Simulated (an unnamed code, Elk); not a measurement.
# CdBrCl (model structure): second-harmonic generation and kin

Wanted: χ(2) of CdBrCl (model structure) below and across the gap. The structure is a model built here, which may or may not match a known phase. The cell is first relaxed with the unnamed code.

Main program and level: Elk 11.2.3 (patched build); DFT, PBE, all-electron APW+lo, Dirac cores, scalar-relativistic bands, independent-particle optical response without local fields.

This is a report of a sequence of runs, with most program output left out.

## 1. The starting structure

The cell holds 3 atoms: 1 Cd, 1 Br and 1 Cl. Cell: a = 4.307 Å, b = 4.304 Å, c = 29.704 Å, α = 90.0°, β = 90.0°, γ = 89.9°. The Cl of the upper face replaced by Br in a single layer of CdCl2. Vacuum lies along c. The height across the vacuum is the one that the program set for its solve, not the one typed.

Coordinates:

```cif
data_structure
_symmetry_space_group_name_H-M 'P 1'
_symmetry_Int_Tables_number 1
_cell_length_a 4.3069
_cell_length_b 4.3035
_cell_length_c 29.7041
_cell_angle_alpha 90.000
_cell_angle_beta 90.000
_cell_angle_gamma 89.909
_cell_volume 550.56
loop_
_atom_site_label
_atom_site_type_symbol
_atom_site_fract_x
_atom_site_fract_y
_atom_site_fract_z
_atom_site_occupancy
Cd1 Cd 0.00859 0.49801 0.31688 1
Br2 Br 0.50759 0.51475 0.36649 1
Cl3 Cl 0.00000 0.00000 0.26711 1
```

## 2. Relaxation

The structure was built or cut out here, so it is relaxed before any spectrum is computed.

This step: DFT, PBE, plane-wave PAW, default files, scalar-relativistic, relaxation (unnamed code).

Contents of input.yaml:

```yaml
crystal:
  lattice:
    - [4.30688265, 0.0, 0.0]
    - [0.00685821, 4.30353311, 0.0]
    - [0.0, 0.0, 18.82076046]
  atoms:
    - { symbol: Cd, position: [0.00858746, 0.49800599, 0.5001266] }
    - { symbol: Br, position: [0.50758646, 0.51474692, 0.57842594] }
    - { symbol: Cl, position: [0.0, 0.0, 0.42157406] }
  periodic: [true, true, false]
kpoints:
  mp_grid: { grid: [5, 5, 1] }
scf:
  occupations: { method: fermi_dirac, width: 0.05 }
hamiltonian:
  xc: pbe
output:
  forces: true
  stress: true
relax:
  f_tol: 0.02
  max_steps: 50
  cell: {}
```

Launch:

```bash
dft run input.yaml --threads 4 --pin off --max-ram 8192MiB --backend cpu --events-out ev --progress --plain --runs-dir out
```

It took 19 s on 4 threads of Arm Neoverse V2, shared host; peak memory 0.75 GiB; 70 s of CPU time.

With the open boundary the program solves in a cell lengthened to 29.7 Å along the normal; volumes below are of that cell.

The steps of the relaxation:

```
step  energy less that of the first step (eV)  largest force component (eV/Å)  volume (Å³)
   1                                   0.0000                          0.7517       550.56
   2                                  -0.0469                          0.2614       542.72
   3                                  -0.0565                          0.0448       537.80
   4                                  -0.0662                          0.0956       523.67
   5                                  -0.0694                          0.0532       513.35
   6                                  -0.0698                          0.0032       511.55
  7*                                  -0.0687                          0.0032       511.55
```

Relaxation steps marked * repeat the geometry before them on a plane-wave basis chosen anew for their cell, so energy and pressure can jump there.

```
cell as run  before  after  change
      a (Å)   4.307  4.209  -2.3 %
      b (Å)   4.304  4.091  -4.9 %
      γ (°)   89.91  89.92  +0.0 %
```

The atoms that moved most (Å, along periodic axes as changes of fractional coordinates times the final cell, across vacuum about the mean position):

```
atom      dx      dy      dz  length
 Br2  -0.009  -0.045   0.078   0.090
 Cd1  -0.013   0.027  -0.047   0.055
 Cl3   0.022   0.018  -0.031   0.043
```

The relaxed structure:

```cif
data_structure
_symmetry_space_group_name_H-M 'P 1'
_symmetry_Int_Tables_number 1
_cell_length_a 4.2091
_cell_length_b 4.0915
_cell_length_c 29.7041
_cell_angle_alpha 90.000
_cell_angle_beta 90.000
_cell_angle_gamma 89.923
_cell_volume 511.55
loop_
_atom_site_label
_atom_site_type_symbol
_atom_site_fract_x
_atom_site_fract_y
_atom_site_fract_z
_atom_site_occupancy
Cd1 Cd 0.00547 0.50451 0.31531 1
Br2 Br 0.50543 0.50382 0.36913 1
Cl3 Cl 0.00528 0.00442 0.26605 1
```

The relaxation ends with a largest force component of 0.0032 eV/Å.

## 3. Ground state

First the ground state: is it a metal or has it a gap?

This step: DFT, PBE, all-electron APW+lo, Dirac cores, scalar-relativistic bands, ground state (Elk 11.2.3 (patched build)).

The cell differs from the one that the last finished run ended in (c 29.704 → 18.821 Å).

Contents of elk.in:

```
tasks
  0
  120

xctype
  20

nempty
  30

lorbcnd
  .true.

rgkmax
  7.0

swidth
  0.0018375

maxscl
  100

epsengy
  1e-05

sppath
  './'

avec
  7.954126686819 -0.001125196792 0.000000000000
  0.011541700538 7.731711362094 0.000000000000
  0.000000000000 0.000000000000 35.566082726586

atoms
  3
  'Cd.in'
  1
  0.005467260200 0.504506351900 0.496405494500   0.000 0.000 0.000
  'Br.in'
  1
  0.505429653300 0.503822820700 0.581337048900   0.000 0.000 0.000
  'Cl.in'
  1
  0.005277006500 0.004423737400 0.418662951100   0.000 0.000 0.000

ngridk
  13 14 1
```

Launch:

```bash
OMP_NUM_THREADS=4 elk
```

Numbers from this step:

| Property | Result |
| --- | --- |
| total energy | -8664 Ha |
| Fermi energy | -4.143 eV |
| DOS at the Fermi level | 2.06e-9 states/eV/cell |
| gap on the k-mesh | 2.993 eV |
| direct gap on the mesh | 3.073 eV |

There is a gap, 2.99 eV on this mesh (points off the mesh can give less).

## 4. Independent particles

The spectrum is a sum over vertical transitions between filled and empty bands at the fixed density, so many empty bands are needed.

This step: DFT, PBE, all-electron APW+lo, Dirac cores, scalar-relativistic bands, independent-particle optical response without local fields (Elk 11.2.3 (patched build)).

elk.in: that of step 3 with these lines changed.

```diff
@@ -1,4 +1,7 @@
 tasks
-  0
-  120
+  121
+
+optcomp
+  1 1
+  3 3
 
@@ -17,9 +20,7 @@
 swidth
-  0.0018375
+  0.0036749
 
-maxscl
-  100
-
-epsengy
-  1e-05
+wplot
+  400 100 0
+  0.0 0.55124
```

Launch:

```bash
OMP_NUM_THREADS=4 elk
```

Numbers from this step:

* static polarisability along x: 1.234 Å
* strongest absorbance peak: 10.16 eV
* peak absorbance: 9.768 %

The absorbance of the free sheet, E ∥ x has structure finer than the step of the table below, so its rows give means over 0.5 eV, whole bins alone (the curve runs from 0 to 15.0 eV). Peaks (eV: height): 4.80: 6.17, 7.58: 9.74, 8.36: 8.42, 9.34: 8.12, 10.16: 9.77, 11.59: 7.18.

Values under the direct gap are tails of Lorentzian lines. Table of absorbance of the free sheet, E ∥ x by photon energy; means over each step:

photon energy (eV), absorbance of the free sheet, E ∥ x (%) and a bar:
```
      0.5       0.00 
      1.0       0.00 
      1.5       0.01 
      2.0       0.03 
      2.5       0.06 
      3.0       0.16 #
      3.5       1.40 #####
      4.0       2.60 #########
      4.5       4.40 ###############
      5.0       5.01 #################
      5.5       3.48 ############
      6.0       3.76 ############
      6.5       3.20 ###########
      7.0       4.97 #################
      7.5       9.02 ##############################
      8.0       7.49 #########################
      8.5       7.27 ########################
      9.0       6.79 #######################
      9.5       6.96 #######################
     10.0       8.51 ############################
     10.5       8.80 #############################
     11.0       7.10 ########################
     11.5       6.47 ######################
     12.0       6.47 ######################
     12.5       5.03 #################
     13.0       5.03 #################
     13.5       4.88 ################
     14.0       4.35 ##############
     14.5       4.22 ##############
```

## 5. Second-harmonic generation

χ(2) couples two photons to one and vanishes in a crystal with a centre of inversion.

This step: DFT, PBE, all-electron APW+lo, Dirac cores, scalar-relativistic bands, independent-particle second-harmonic generation (Elk 11.2.3 (patched build)).

elk.in: that of step 4 with these lines changed.

```diff
@@ -1,7 +1,8 @@
 tasks
-  121
+  125
 
 optcomp
-  1 1
-  3 3
+  1 1 1
+  1 1 2
+  1 1 3
 
@@ -20,7 +21,7 @@
 swidth
-  0.0036749
+  0.0018375
 
 wplot
-  400 100 0
-  0.0 0.55124
+  240 100 0
+  0.0 0.2205
```

Launch:

```bash
OMP_NUM_THREADS=4 elk
```

Hardware: 4 threads.

Read-outs, printed or worked out from the files:

```
largest chi(2) component at low energy : 10.62 nm pm/V
largest chi(2) at a resonance          : 103.0 nm pm/V
```

Table of |χ(2)(−2ω;ω,ω)| by pump photon energy; values in nm pm/V:

```
pump photon energy (eV)      xxx      xxy   xxz
                   0.25  0.00419   0.0121  10.8
                   0.50  0.00445   0.0128  11.4
                   0.75  0.00493   0.0140  12.4
                   1.00  0.00574   0.0161  14.2
                   1.25  0.00709   0.0196  17.3
                   1.50  0.00944   0.0273  23.3
                   1.75   0.0142   0.0215  38.0
                   2.00   0.0266   0.0651  45.9
                   2.25   0.0460    0.116  86.6
                   2.50   0.0383    0.217  99.4
                   2.75   0.0339    0.107  62.2
                   3.00   0.0219    0.121  55.5
                   3.25   0.0506    0.191  63.7
                   3.50   0.0257   0.0926  32.4
                   3.75   0.0729   0.0309  95.9
                   4.00   0.0394    0.281  51.6
                   4.25    0.259    0.132  34.2
                   4.50    0.216    0.169  35.4
                   4.75    0.102    0.349  54.5
                   5.00    0.174  0.00377  30.6
                   5.25   0.0269   0.0481  17.4
                   5.50   0.0201   0.0951  15.4
                   5.75   0.0101   0.0380  30.6
```

## 6. Results

| Property | Result |
| --- | --- |
| static polarisability along x | 1.23 Å |
| strongest absorbance peak | 10.2 eV |
| peak absorbance | 9.77 % |
| largest chi(2) component at low energy (second-harmonic generation, xxz) | 10.6 nm pm/V |

What this shows: The largest component at low energy is 10.6 nm pm/V; the highest resonance of the components run reaches 103 nm pm/V on the program's fine grid, a height that hangs on mesh and broadening. Excitons and phonon-assisted transitions are missing, and so are local fields; PBE gaps are as a rule too small, which pulls the onset down and the polarisability up. The sum runs over mesh points, so small or evenly spaced maxima can still be ripples of the mesh. In the base run the cell is 18.8 Å high, and the in-plane polarisability is (ε − 1) times that height over 4π; a run in another cell uses its own height. These are independent-particle sums without local fields or excitons, and a gap that is too small makes χ(2) too large. The scripts print values over the cell's volume; the tables give them times the cell height, 1.88 nm. Besides steps told in other documents, this task had 3 steps that ran out of time; those not told in a step above aren't shown.

[Machine, clock and banner lines and Python warnings are left out of the logs.]

[Logs are printed without paths, hosts, clocks, repeated set-up lines and the standing remarks that a program may print on its own settings, such as how far it seeks lower states.]

[Hosts, paths, dates, database ids (printed as entryN), source tags and the programs' standing remarks are cut or masked in the printed files.]
